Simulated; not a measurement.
## InP: dynamical quadrupoles: dynamical quadrupoles

DFT LDA, scalar-relativistic, plane waves, norm-conserving pseudopotentials.

Against the failed run before it, this one has the k-mesh changed.

The database entry behind the starting cell differs from later determinations by our own check (0.1 to 0.3 % short, probably kX units), so it need not match the best structure at ambient conditions.

The input, input.yaml:

```yaml
crystal:
  lattice:
    - [0.0, 2.9305, 2.9305]
    - [2.9305, 0.0, 2.9305]
    - [2.9305, 2.9305, 0.0]
  atoms:
    - { symbol: In, position: [0.0, 0.0, 0.0] }
    - { symbol: P, position: [0.75, 0.75, 0.75] }
kpoints:
  mp_grid: { grid: [6, 6, 6] }
hamiltonian:
  xc: lda
  pseudopotentials: { kind: nc }
scf:
  occupations: { method: fixed }
output:
  eigenvalues: true
phonons:
  method: dfpt
  dielectric: true
  rigid_motions: translations
  dynamical_quadrupoles: true
```

The run is started by

```bash
> dft run input.yaml --threads 4 --pin off --max-ram 9216MiB --backend cpu --events-out ev --progress --plain --runs-dir out
```

In doubt: the program warns that the response may not be converged on this k-mesh, which bears on dielectric and field responses.

Before running it: what should come out for the Born charge?

Neutrality makes the Born charges add up to zero. The most electronegative element, P, alone carries negative charge.

This step gave:

```yaml
gamma_frequencies: 0, 0, 0, 296.7, 296.7, 296.7 cm⁻¹ (negative: imaginary), no LO-TO term
gap_on_the_ground_state_mesh: 0.4830 eV
direct_gap_on_the_ground_state_mesh: 0.4830 eV
```

ε∞:

```
10.85  0.00  0.00
 0.00 10.85  0.00
 0.00  0.00 10.85
```

Born charge (rows field, columns displacement) (e), principal values of the symmetric part by kind of site:

| atom | atoms with these values | low | middle | high | mean |
| --- | --- | --- | --- | --- | --- |
| In1 | 1 | 2.50 | 2.50 | 2.50 | 2.50 |
| P2 | 1 | -2.50 | -2.50 | -2.50 | -2.50 |

In full for In1:

```
2.50 0.00 0.00
0.00 2.50 0.00
0.00 0.00 2.50
```

ε₀ (ions relaxed, fixed cell):

```
13.71  0.00  0.00
 0.00 13.71  0.00
 0.00  0.00 13.71
```

No LO-TO term; unit eigenvectors of the mass-weighted matrix. Modes at Γ, with each element's share of the kinetic energy:

| mode | frequency (cm⁻¹) | symmetry | In % | P % |
| --- | --- | --- | --- | --- |
| 1 | 0.0 | T2 | 79 | 21 |
| 2 | 0.0 | T2 | 79 | 21 |
| 3 | 0.0 | T2 | 79 | 21 |
| 4 | 296.7 | T2 | 21 | 79 |
| 5 | 296.7 | T2 | 21 | 79 |
| 6 | 296.7 | T2 | 21 | 79 |

Displacements in mode 6 (296.7 cm⁻¹), the largest set to 1:
```
In1  0.00 -0.27  0.00
P2   0.00  1.00  0.00
```

Transverse modes. Lines of the infrared spectrum (strongest = 100):

| position (cm⁻¹) | label | IR intensity ((D/A)^2/amu), degenerate modes summed, relative |
| --- | --- | --- |
| 297 | T2 | 100 |

Lorentz oscillators from the run's modes, damping 2 % of each frequency (typed, at least 3 cm⁻¹). Table of reflectivity, E along x by wavenumber; read off at these points:

| wavenumber (cm⁻¹) | reflectivity, E along x |
| --- | --- |
| 25.0 | 0.331 |
| 50.0 | 0.331 |
| 75.0 | 0.333 |
| 100.0 | 0.335 |
| 125.0 | 0.339 |
| 150.0 | 0.344 |
| 175.0 | 0.351 |
| 200.0 | 0.361 |
| 225.0 | 0.378 |
| 250.0 | 0.409 |
| 275.0 | 0.483 |
| 300.0 | 0.838 |
| 305.0 | 0.868 |
| 325.0 | 0.687 |
| 350.0 | 0.0973 |
| 375.0 | 0.180 |
| 400.0 | 0.213 |
| 425.0 | 0.232 |
| 450.0 | 0.243 |
| 475.0 | 0.251 |
| 500.0 | 0.256 |

Quadrupole components over 0.05 e·Å (displacement β, moment γδ):

| atom | β | γδ | Q (e·Å) |
| --- | --- | --- | --- |
| In1 | x | yz | -20.31 |
| In1 | y | xz | -20.31 |
| In1 | z | xy | -20.31 |
| P2 | x | yz | 13.74 |
| P2 | y | xz | 13.74 |
| P2 | z | xy | 13.74 |

Cost of the run (DFPT phonons and dynamical quadrupoles, LDA, InP, 2 atoms, k-mesh 6×6×6, cutoff 952.4 eV): 11 min of wall time on 4 threads of Intel Xeon at 2.50GHz (Skylake/Cascade Lake), shared host.

[Launcher and loader lines and one remark on files are left out of these logs.]

[Logs are printed without paths, hosts, clocks, repeated set-up lines and the standing remarks that a program may print on its own settings, such as how far it seeks lower states.]

[Hosts, paths, dates, database ids (printed as entryN), source tags and the programs' standing remarks are cut or masked in the printed files.]
